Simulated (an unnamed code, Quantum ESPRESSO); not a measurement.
# BaSi2 (P6/mmm): from the cell to the phonon bands, part 3 of 3

How does BaSi2 (P6/mmm) vibrate, and is this structure a minimum?

Quantum ESPRESSO 7.5; DFT LDA, scalar-relativistic, plane waves, PseudoDojo norm-conserving pseudopotentials.

So far, highest frequency (cm⁻¹): step 9 (dispersion) 442. Also lowest frequency on the path (cm⁻¹): step 9 -110. The relaxed cell has a = 4.066, c = 4.957 Å (conventional setting).

**10. Density of states**

Sums over the zone need many more wavevectors than were solved, so the interpolation is sampled on a dense mesh.

Input file matdyn.in:

```
 &input
    asr='crystal',
    flfrc='x.fc',
    dos=.true.,
    fldos='x.dos',
    nk1=13,
    nk2=13,
    nk3=9,
    deltaE=1.0,
    la2F=.true.,
 /
```

The run is started by

```
$ matdyn.x -in matdyn.in > matdyn.out
```

Numbers of over 12 decimals in the logs are rounded to 6 here.

The program printed:

```text
[banner, memory and clock lines left out]
Program MATDYN v.7.5

 mass for atomic type   1 not given; uses mass from file x.fc
 mass for atomic type   2 not given; uses mass from file x.fc
 Norm of the difference between old and new effective charges:    0.000000

 Norm of the difference between old and new force-constants:   4.10787e-07

     Message from routine matdyn:
     Z* not found in file x.fc, TO-LO splitting at q=0 will be absent!
 Norm of the difference between old and new effective charges:    0.000000

 Norm of the difference between old and new force-constants:   0.000247346

 Norm of the difference between old and new effective charges:    0.000000

 Norm of the difference between old and new force-constants:   0.000946244

 Norm of the difference between old and new effective charges:    0.000000

 Norm of the difference between old and new force-constants:   0.00111591

 Norm of the difference between old and new effective charges:    0.000000

 Norm of the difference between old and new force-constants:   0.00144994

 Norm of the difference between old and new effective charges:    0.000000

 Norm of the difference between old and new force-constants:   0.00215642

 Norm of the difference between old and new effective charges:    0.000000

 Norm of the difference between old and new force-constants:   0.0032377

 Norm of the difference between old and new effective charges:    0.000000

 Norm of the difference between old and new force-constants:   0.00448489

 Norm of the difference between old and new effective charges:    0.000000

 Norm of the difference between old and new force-constants:   0.00569152

 Norm of the difference between old and new effective charges:    0.000000

 Norm of the difference between old and new force-constants:   0.0067412

 Norm of the difference between old and new effective charges:    0.000000

 Norm of the difference between old and new force-constants:   0.00758939

Note: The following floating-point exceptions are signalling: IEEE_UNDERFLOW_FLAG
```

Hardware: 1 thread of Arm Neoverse V2, shared host.

Numbers from this step:

- share of modes beyond 3i cm⁻¹ on the dense interpolated mesh: 0.0634

The phonon density of states has structure finer than the step of the table below, so its rows give means over 20 cm⁻¹, whole bins alone (the curve runs from -110 to 442 cm⁻¹). Peaks (cm⁻¹: height): total 91.5: 0.164, 145.5: 0.0850, 409.5: 0.0680; Ba 91.5: 0.141; Si -91.5: 0.0114, 91.5: 0.0235, 145.5: 0.0718, 160.5: 0.0449, 289.5: 0.0210, 409.5: 0.0679.

Tetrahedra. Phonon density of states against wavenumber; means over each step; values in 1/cm⁻¹/cell:

| wavenumber (cm⁻¹) | total | Ba | Si |
| --- | --- | --- | --- |
| -80 | 0.00921 | 5.4e-5 | 0.00916 |
| -60 | 0.00758 | 2.0e-4 | 0.00737 |
| -40 | 0.00369 | 1.2e-4 | 0.00356 |
| -20 | 0.00280 | 1.1e-4 | 0.00269 |
| 0 | 0.00271 | 1.4e-4 | 0.00257 |
| 20 | 0.00338 | 5.7e-4 | 0.00281 |
| 40 | 0.00706 | 0.00265 | 0.00441 |
| 60 | 0.0152 | 0.00830 | 0.00695 |
| 80 | 0.0484 | 0.0381 | 0.0103 |
| 100 | 0.0885 | 0.0796 | 0.00884 |
| 120 | 0.0119 | 0.00712 | 0.00478 |
| 140 | 0.0448 | 0.00686 | 0.0380 |
| 160 | 0.0421 | 0.00367 | 0.0384 |
| 180 | 0.0177 | 0.00199 | 0.0157 |
| 200 | 0.00499 | 2.4e-4 | 0.00475 |
| 220 | 0.00516 | 5.4e-5 | 0.00511 |
| 240 | 0.00606 | 2.7e-5 | 0.00603 |
| 260 | 0.00734 | 2.0e-5 | 0.00732 |
| 280 | 0.0117 | 2.2e-5 | 0.0117 |
| 300 | 0.00549 | 7.6e-6 | 0.00548 |
| 320 | 0.00266 | 4.5e-6 | 0.00266 |
| 340 | 0.0124 | 1.6e-5 | 0.0124 |
| 360 | 0.00921 | 1.0e-5 | 0.00920 |
| 380 | 0.00798 | 8.5e-6 | 0.00798 |
| 400 | 0.0246 | 1.2e-5 | 0.0246 |
| 420 | 0.0325 | 1.2e-5 | 0.0325 |

**11. Cross-check with the unnamed code**

The same cell goes through another code at the same cutoff. The files are of one family, but the unnamed code's library holds files of its own making for some heavy elements, so those for Ba may differ. Its k mesh is centred on Γ.

This step: DFT LDA, scalar-relativistic, plane waves, norm-conserving pseudopotentials of its library (PseudoDojo's, some remade) (unnamed code).

Input file input.yaml:

```yaml
crystal:
  lattice:
    - [4.0656988085, 0.0, 0.0]
    - [-2.0328494032, 3.520998453, 0.0]
    - [0.0, 0.0, 4.9566457138]
  atoms:
    - { symbol: Ba, position: [0.0, 0.0, 0.0] }
    - { symbol: Si, position: [0.3333333333, 0.6666666667, 0.5] }
    - { symbol: Si, position: [0.6666666667, 0.3333333333, 0.5] }
kpoints:
  mp_grid: { grid: [10, 10, 6] }
hamiltonian:
  xc: lda
  pseudopotentials: { kind: nc, accuracy: standard }
scf:
  occupations: { method: cold, width: 0.27211 }
output:
  eigenvalues: true
basis:
  ecutwfc: 585.045
phonons:
  method: dfpt
  qmesh: [2, 2, 2]
  temperatures: { t_max: 1000, t_step: 50 }
  qpath:
    path:
      - [[0.0, 0.0, 0.0], [0.5, 0.0, 0.0], [0.33333333, 0.33333333, 0.0], [0.0, 0.0, 0.0], [0.0, 0.0, 0.5], [0.5, 0.0, 0.5], [0.33333333, 0.33333333, 0.5], [0.0, 0.0, 0.5]]
      - [[0.5, 0.0, 0.5], [0.5, 0.0, 0.0]]
      - [[0.33333333, 0.33333333, 0.5], [0.33333333, 0.33333333, 0.0]]
    npoints: 12
  electrical_resistivity: { temperatures: [77, 300], mesh: [20, 20, 12] }
```

The run is started by

```
$ dft run input.yaml --threads 8 --pin off --max-ram 16384MiB --backend cpu --events-out ev --progress --plain --runs-dir out
```

The program printed:

```text
Warning: basis.ecutwfc = 585.045 eV is below the records' recommended 770 eV, and the density's cutoff is lower with it unless basis.ecutrho_ratio is high enough to keep the records' density cutoff: compare with a run at a higher cutoff
Warning: phonons: the dynamical matrix that this run interpolates holds no multipole term above the dipole-dipole one, and a site of this crystal is no centre of inversion, so its interpolated transverse optical and acoustic branches and sound speeds can stay off near Gamma, and the density of states and the thermodynamics with them. What a run solves at a wave vector of phonons.qpoints, Gamma apart, where the deck admits one, is free of this, and under fd what a larger phonons.supercell samples
Engine: dft, aarch64-unknown-linux-gnu
Pseudopotentials: kind: nc
Pseudopotential: Ba, nc, valence charge 10, recommended cutoff 770 eV (normal), Ba.nc.paw (PseudoDojo's, or run here from an input of PseudoDojo's; its table is named by hamiltonian.pseudopotentials.accuracy)
Pseudopotential: Si, nc, valence charge 4, recommended cutoff 435.38218 eV (normal), Si.nc.paw (PseudoDojo's, or run here from an input of PseudoDojo's; its table is named by hamiltonian.pseudopotentials.accuracy)
Functional definition: SPW92
  exchange = slater_x
  correlation = pw_c
Crystal: 3 atoms, lattice volume = 70.956 Å³
Basis set: ecut = 585.045 eV, 2251 PW (Γ), exchange–correlation on 72×72×80 points (8 copies of the dense FFT grid, shifted against one another)
Bands: 13, of which v1, the nominal top of the filled ones, is band 9 counted from 1 (8 counted from 0)
Symmetry: 24 space group operations
k-points: 56 of 600
Non-local potential: Ba, projectors of the file, l = 0: 2, l = 1: 2, l = 2: 2, l = 3: 2
Non-local potential: Si, projectors of the file, l = 0: 2, l = 1: 2, l = 2: 2
Initial density: superposition of atomic densities (chi_scale 0.1, normalization cell, long waves kept (reshape's long-wave potential 0.00 eV rms))
Initial wavefunctions: pseudopotential atomic-orbital guess
Functional: x = slater, c = lda
SCF iter   1: F=—  HF=-997.632465 eV  |F-HF|=—  |Δ(HF+E_count)|=         —  Δρ=2.71e-2  dr2=1.04e0  ethr=3.10e-3  ⟨swp⟩=9.7  Hψ=6569  notcnv=0
preconditioner: auto → none  [metal: Δε(μ)=0.076 eV  Ē_g=10.182 eV  σ=0.272 eV  W_gap=0.20  n_scr=8 (ndim 8)  ℏωp=17.6 eV  f_vac=0.000  D(μ)=1.11/eV (n_scr^D=2)  sad-step TF]
SCF iter   2: F=—  HF=-997.440597 eV  |F-HF|=—  |Δ(HF+E_count)|=   1.92e-1  S|Δr|=    0.00e0  Δρ=1.63e-2  dr2=3.82e-1  ethr=3.10e-3  ⟨swp⟩=1.0  Hψ=1178  notcnv=0
SCF iter   3: F=—  HF=-997.330309 eV  |F-HF|=—  |Δ(HF+E_count)|=   1.10e-1  S|Δr|=    0.00e0  Δρ=1.12e-3  dr2=1.07e-3  ethr=2.12e-3  ⟨swp⟩=2.4  Hψ=1084  notcnv=0
[...]
--- Band table (eV; the first three rows and the last of 56) ---
  k-point 0: bands = [... 5 lower, 6.8718, 6.8718, 7.1198, 8.7313, 8.7440, 11.0114, 11.0114, 13.1492]
  k-point 1: bands = [... 5 lower, 6.4190, 6.9198, 6.9198, 8.8162, 9.3978, 10.6104, 10.6104, 12.5665]
  k-point 2: bands = [... 5 lower, 5.4452, 7.0235, 7.0235, 8.9804, 10.0762, 10.0762, 10.4894, 11.8315]
  k-point 55: bands = [... 5 lower, 1.1721, 5.0907, 8.0338, 8.2540, 12.1085, 12.4067, 13.0253, 13.5375]
--- Phonons (Γ-DFPT): 4 representative perturbations + reference (Σ response iterations 14) ---
  ASR residual: 1.283e-5 → 0.000e0 eV/Å²; symmetrization residual: 4.338e-8 eV/Å²
  ASR residual per site (eV/Å²): 1.28e-5 2.57e-6 2.57e-6
  Γ frequencies (cm⁻¹): -97.27 0.00 0.00 0.00 145.77 145.77 188.51 442.72 442.72
--- Phonons (arbitrary-q DFPT): 4 irreducible q on the 2×2×2 mesh ---
  q = [0.0000, 0.0000, 0.0000] (star 1, of the zone-centre solve; hermiticity 7.96e-9, symmetrization 2.96e-10): -97.27 -0.00 -0.00 0.00 145.77 145.77 188.51 442.72 442.72
  q = [0.0000, 0.0000, -0.5000] (star 1, 4 solved perturbations in 360 linear systems a pass and spin channel, the states on 124 of 600 k-point pairs; hermiticity 1.73e-8, symmetrization 8.67e-9, the responses' own estimated error 2.6e-7 eV/Å²): -114.47 87.38 87.38 98.48 123.77 123.77 178.51 439.39 439.39
  q = [0.0000, -0.5000, 0.0000] (star 3, 6 solved perturbations on 124 of 600 k-point pairs; hermiticity 4.07e-8, symmetrization 1.73e-9, the responses' own estimated error 2.8e-7 eV/Å²): -75.24 92.72 102.53 114.08 125.52 150.87 289.83 340.06 408.66
  q = [0.0000, -0.5000, -0.5000] (star 3, 6 solved perturbations on 124 of 600 k-point pairs; hermiticity 4.03e-8, symmetrization 1.38e-9, the responses' own estimated error 2.7e-7 eV/Å²): 87.79 91.77 92.78 103.35 138.32 148.58 296.36 330.70 409.18
  sum rule: each row above includes the acoustic sum rule's correction from the zone centre's row sums; it moved no ω² by more than (0.16 cm⁻¹)²
  mesh force constants: q→R imaginary residual 1.58e-17; ASR residual 1.283e-5 → 0.000e0 eV/Å²; symmetrization residual 1.066e-14 eV/Å²
  interpolated dispersion: 111 rows × 9 modes
  density of states and harmonic sums: on the 18×18×14 q-mesh, interpolated from the force constants of a 2×2×2 supercell (no non-analytic term)
  largest difference from the sums on the solved wave vectors: F 9.52e-2 eV, S 1.25e-4 and C_V 3.09e-5 eV/K
  zero-point energy: 0.100396 eV/cell   skipped modes (ω ≤ 0): 197, of them read as no rigid motion or as one in doubt: 194 (6.506e-1 modes/cell left out, lowest -114.47 cm⁻¹)   left out of the sums: 7.24e-2 of the cell's modes: C_V's classical limit lies that fraction below 3 k_B per atom; for a crystal, a wire or a layer, F and S can be off by more, and a phonons.interpolated_qmesh denser along its periods is the remedy for the sampling
Error: electrical resistivity: the mode of lowest frequency at the wavevector [0.0000, 0.0000, -0.5000] is imaginary, -114.47 cm⁻¹ (written negative): the force constants describe an unstable lattice; relax the structure, enlarge phonons.supercell (under dfpt, kpoints.mp_grid), or, with a block electrical_resistivity or superconductivity, name a file of force constants under which the crystal is stable (phonons.electron_phonon_force_constants)
The harmonic force constants that this run solved are whole in <dir>
[key lines of the parts left out:]
SCF converged after 10 iterations
Free energy (F): -997.330854 eV
Fermi energy:    9.330014 eV
```

It took 48 s on 8 threads; peak memory 0.83 GiB.

The run ended with an error: “electrical resistivity: the mode of lowest frequency at the wavevector [0.0000, 0.0000, -0.5000] is imaginary, -114.47 cm⁻¹ (written negative): the force constants describe an unstable lattice”.

The phonons were solved, but the coupling sums need a stable lattice.

**12. Results**

```json
{
  "space group after relaxation": "P6/mmm",
  "volume per atom": "23.7 Å³",
  "highest optical zone-centre mode (no LO-TO term)": "442.4 cm⁻¹",
  "lowest optical zone-centre mode": "-92.6 cm⁻¹",
  "q mesh": "2×2×2",
  "lowest mode on the q mesh (acoustic ones at the zone centre apart)": "-110.0 cm⁻¹",
  "imaginary modes on the q mesh": "yes"
}
```

**Reading.** BaSi2 (P6/mmm) is unstable: a mode solved on the 2×2×2 mesh is imaginary, 110i cm⁻¹; its spectrum reaches 442 cm⁻¹. At the LDA level the optical modes of BaSi2 (P6/mmm) at the zone centre run from 93i to 442 cm⁻¹, so the structure is a saddle point. The most unstable solved mode lies at q = (0, 0, -0.5), on the zone boundary, so the distortion that it points to doubles the cell. Of the 6 optical modes, 1 is silent, 3 are infrared active alone and 2 are Raman active alone; inversion symmetry keeps the two sets apart. These are harmonic frequencies at zero temperature: anharmonic shifts and linewidths and thermal expansion are left out. Spin-orbit coupling is left out, which can matter for the heavy elements here. In a metal the frequencies hang on the k mesh and the smearing, most of all near Kohn anomalies. The relaxation ran at 43 Ry, under the 57 Ry recommended for these files; the stress of so short a basis can leave the cell about one per cent too small. The unnamed code warns that the cutoff lies 24 % under the one recommended for these files. The λ that matdyn.x prints is not taken as a result: on such q meshes it can be far off, most of all in cells of several atoms. The q mesh stands for a supercell only 8.1 Å across, so branches between the solved wavevectors are rough.

[Host names and launcher messages were left out of these logs when they were recorded.]

[Logs are printed without paths, hosts, clocks, repeated set-up lines and the standing remarks that a program may print on its own settings, such as how far it seeks lower states.]

[Hosts, paths, dates, database ids (printed as entryN), source tags and the programs' standing remarks are cut or masked in the printed files.]
